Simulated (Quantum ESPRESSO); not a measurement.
# Write, read and storage times for a charged fluorine vacancy crossing a thin MgF₂ gap

A resistive memory cell is written when charged vacancies drift across a thin insulating gap, and it keeps its state only while they stay put. The same migration barrier governs both. For the fluorine vacancy of charge +1 in rutile-type MgF₂, the questions are how long a crossing takes under a write pulse, under a small read voltage and at zero bias, and what ratio of storage to write time results.

The barrier and the jump length are computed with density-functional theory for a 72-site supercell, whose starting structure came from the Materials Project. The device conditions are chosen.

| quantity | symbol | value | unit | origin |
| --- | --- | --- | --- | --- |
| migration barrier, climbing image | $E_b$ | 0.7127 | eV | computed [1] |
| distance jumped by the moving atom | $a$ | 2.611 | Å | computed [1] |
| charge of the vacancy | $z$ | 1 | e | from the cell |
| attempt frequency | $\nu$ | 1.00×10¹³ | 1/s | assumed, of the order of a lattice vibration |
| hops across the gap | $N$ | 4 | – | chosen condition |
| voltage across the gap while writing | $V_w$ | 0.8 | V | chosen condition |
| local temperature while writing (Joule heating) | $T_w$ | 600 | K | chosen condition |
| read voltage | $V_r$ | 0.05 | V | chosen condition |
| temperature of reading and storage | $T_r$ | 358 | K | chosen condition |

[1] Computed: Quantum ESPRESSO 7.5, Quantum ESPRESSO plane-wave DFT, PBEsol, GBRV 1.5 PBEsol potentials; nudged elastic band between two relaxed defect structures at fixed charge in a uniform background.

Constants: $k_B$ = 8.6173×10⁻⁵ eV/K.

## Student's solution: the write pulse

*This solution contains a mistake, which the comments below take up.*

The field across four hops is

$$F_w=\frac{V_w}{Na}=\frac{0.8000}{4\times2.611}\ \text{V/Å}\times100\ \frac{\text{MV/cm}}{\text{V/Å}}=7.66\ \text{MV/cm}.$$

Each hop gains the energy $zeV_w/N$, so the forward barrier falls, and the backward one rises, by

$$\delta_w=\frac{zeV_w}{N}=\frac{1\times0.8000}{4}\ \text{eV}=0.200\ \text{eV}.$$

With $k_BT_w=8.6173\times10^{-5}\times600=0.05170$ eV, the hop rate without field is

$$k_w=\nu e^{-E_b/k_BT_w}=1.000\times10^{13}\,e^{-0.7127/0.05170}=1.03\times10^{7}\ \text{s}^{-1}.$$

The drift time is then

$$t_w=\frac{N}{2k_w\sinh(\delta_w/k_BT_w)}=\frac{4}{2\times1.03\times10^{7}\times\sinh(0.200/0.05170)}=8.12\times10^{-9}\ \text{s}.$$

## Tutor's comments: half the tilt acts at the saddle

The field and the zero-field rate are right, but the shift $\delta_w$ is twice too large. The energy $zeV_w/N$ is gained over the whole hop, from one site to the next. The barrier is climbed only as far as the saddle, and there the ion has gained just half of it.

Detailed balance would have shown the error. Neighbouring sites differ in energy by $zeV/N$, so the forward and backward rates must have the ratio $\exp(zeV/Nk_BT)$. The student's rates give $\exp(2zeV/Nk_BT)$.

The computed energy profile supports a saddle near the middle:

Energy along the band (computed: Quantum ESPRESSO 7.5, Quantum ESPRESSO plane-wave DFT, PBEsol, GBRV 1.5 PBEsol potentials; nudged elastic band between two relaxed defect structures at fixed charge in a uniform background):

| path length (Å) | E (eV) |
| --- | --- |
| 0 | 0 |
| 0.86 | 0.458 |
| 1.57 | 0.713 |
| 2.23 | 0.414 |
| 3.03 | 0 |

The end points have equal energy, and the maximum lies at 1.57 Å on a path of 3.03 Å. This length includes the motion of the surrounding ions, so it is not exactly the coordinate along the field, but the profile is close to symmetric.

## Rates, drift and first passage

The starting point is a thermally activated hop with attempt frequency $\nu$. We take the field to be uniform, the steps to be equal and along the field, and the field to tilt the landscape without otherwise changing it. With the saddle midway,

$$k_\pm=\nu\exp\!\left[-\frac{E_b\mp\delta}{k_BT}\right],\qquad \delta=\frac{zeV}{2N}.$$

The drift velocity is $a(k_+-k_-)=2ak\sinh(\delta/k_BT)$, with $k=\nu e^{-E_b/k_BT}$. Dividing the gap $Na$ by it gives

$$t_{\rm drift}=\frac{N}{k_+-k_-}=\frac{N}{2k\sinh(\delta/k_BT)}.$$

The jump length cancels, because the voltage per hop is fixed.

A vacancy that starts at a reflecting end and is absorbed at the far end can be followed step by step. Let $\tau_i$ be the mean time to get from site $i$ to site $i+1$ for the first time. A backward hop has to be made good, so

$$k_+\tau_i=1+k_-\tau_{i-1},\qquad \tau_0=\frac{1}{k_+}.$$

Summing $\tau_i$ from $i=0$ to $N-1$ gives the mean first-passage time

$$t_{\rm fp}=\frac{N}{k_+-k_-}-\frac{k_-\left[1-(k_-/k_+)^N\right]}{(k_+-k_-)^2}.$$

Without field, $\tau_i=(i+1)/k$, and the sum becomes the diffusion time $N(N+1)/2k$.

## The write pulse reworked

The correct shift is

$$\delta_w=\frac{1\times0.8000}{2\times4}\ \text{eV}=0.100\ \text{eV},$$

and the drift time becomes

$$t_w=\frac{4}{2\times1.03\times10^{7}\times\sinh(0.100/0.05170)}=5.73\times10^{-8}\ \text{s}.$$

The mistake had made writing look about seven times too fast.

## Reading and storage at 358 K

The hop rate without field is now

$$k_r=1.000\times10^{13}\exp\!\left[-\frac{0.7127}{8.6173\times10^{-5}\times358}\right]=927\ \text{s}^{-1}.$$

For the read voltage, the reduced shift and the drift time are

$$\frac{\delta_r}{k_BT_r}=\frac{1\times0.05000}{2\times4\times8.6173\times10^{-5}\times358}=0.203,$$

$$t_r=\frac{4}{2\times927\times\sinh(0.203)}=0.0106\ \text{s}.$$

At zero bias, diffusion alone gives

$$t_0=\frac{4\times(4+1)}{2\times927}=0.0108\ \text{s}.$$

## The ratio this barrier allows

$$\log_{10}\frac{t_0}{t_w}=\log_{10}\frac{0.0108}{5.73\times10^{-8}}=5.28.$$

Dividing the two formulas shows where these decades come from:

$$\frac{t_0}{t_w}=(N+1)\,\frac{k_w}{k_r}\,\sinh\frac{\delta_w}{k_BT_w}.$$

Heating supplies $k_w/k_r$, about four decades. The field and the factor $N+1$ supply the rest. The assumed attempt frequency cancels from the ratio if it is the same at both temperatures, though each separate time varies inversely with it.

Writing takes well under a microsecond, but long-term storage fails: ten years are about $3\times10^{8}$ s, some ten orders of magnitude beyond $t_0$. An error of 0.1 eV in the barrier, a reasonable doubt for this level of theory, would change the storage time by a factor of about 25 and the write time by about 7. It would not rescue the cell.

The geometry is simplified too. The computed hop joins fluorine sites about 2.8 Å apart in the ideal crystal, not the closer pair across the edge shared by two octahedra. Hops of this kind can be strung together into a path through the crystal, but the path zigzags, with steps inclined to the field. Besides, vacancies in a row interact, and electron capture near a filament would change both $z$ and $E_b$.

## Drift against first passage

| quantity | estimate | reference | unit | estimate less reference |
| --- | --- | --- | --- | --- |
| write: drift time against the first-passage time | 5.73×10⁻⁸ | 5.70×10⁻⁸ (a) | s | +3.0×10⁻¹⁰ (+0.5 %) |
| read: drift time against the first-passage time | 0.0106 | 0.00632 (a) | s | +0.00428 (+68 %) |

(a) Mean first-passage time of the same chain, Σ_{i=0}^{N−1} Σ_{j=0}^{i} (k₋/k₊)^j / k₊.

The reference is the first-passage time of the same chain with the same rates, so it tests the drift formula and not the barrier or the geometry. For writing, the two agree. The tilt across the gap is about 15 times $k_BT_w$, and backward hops hardly matter.

For reading, the drift formula is 68 % too long. The recursion shows why: $\tau_i$ starts at $1/k_+$ and rises towards $1/(k_+-k_-)$ only far from the reflecting end, whereas the drift formula uses that limiting value for every step. Under the read voltage $k_-/k_+$ is about two thirds, and four steps are too few to reach the limit.

The near equality of $t_r$ and $t_0$ is therefore an accident of the drift formula and does not mean that reading is harmless. The first-passage time of 0.00632 s is the one to use: a read voltage held on continuously shortens the crossing to about 0.6 of its zero-bias value.

Wall times in the study that this comes from, which may hold more runs than are used here (PBEsol, cutoff 489.8 eV), all on 4 MPI ranks of Arm Neoverse V1, shared host:

| program | run | formula | atoms | charge | k-mesh | runs | wall time |
| --- | --- | --- | --- | --- | --- | --- | --- |
| Quantum ESPRESSO's pw.x | cell relaxation | MgF2 | 6 | 0 | 5×5×7 | 1 | 28 s |
| Quantum ESPRESSO's pw.x | relaxation of atoms | Mg24F47 | 71 | +1 | – | 2 | 7.3 to 7.4 min each |
| Quantum ESPRESSO's neb.x | nudged elastic band | Mg24F47 | 71 | +1 | – | 1 | 25 min |
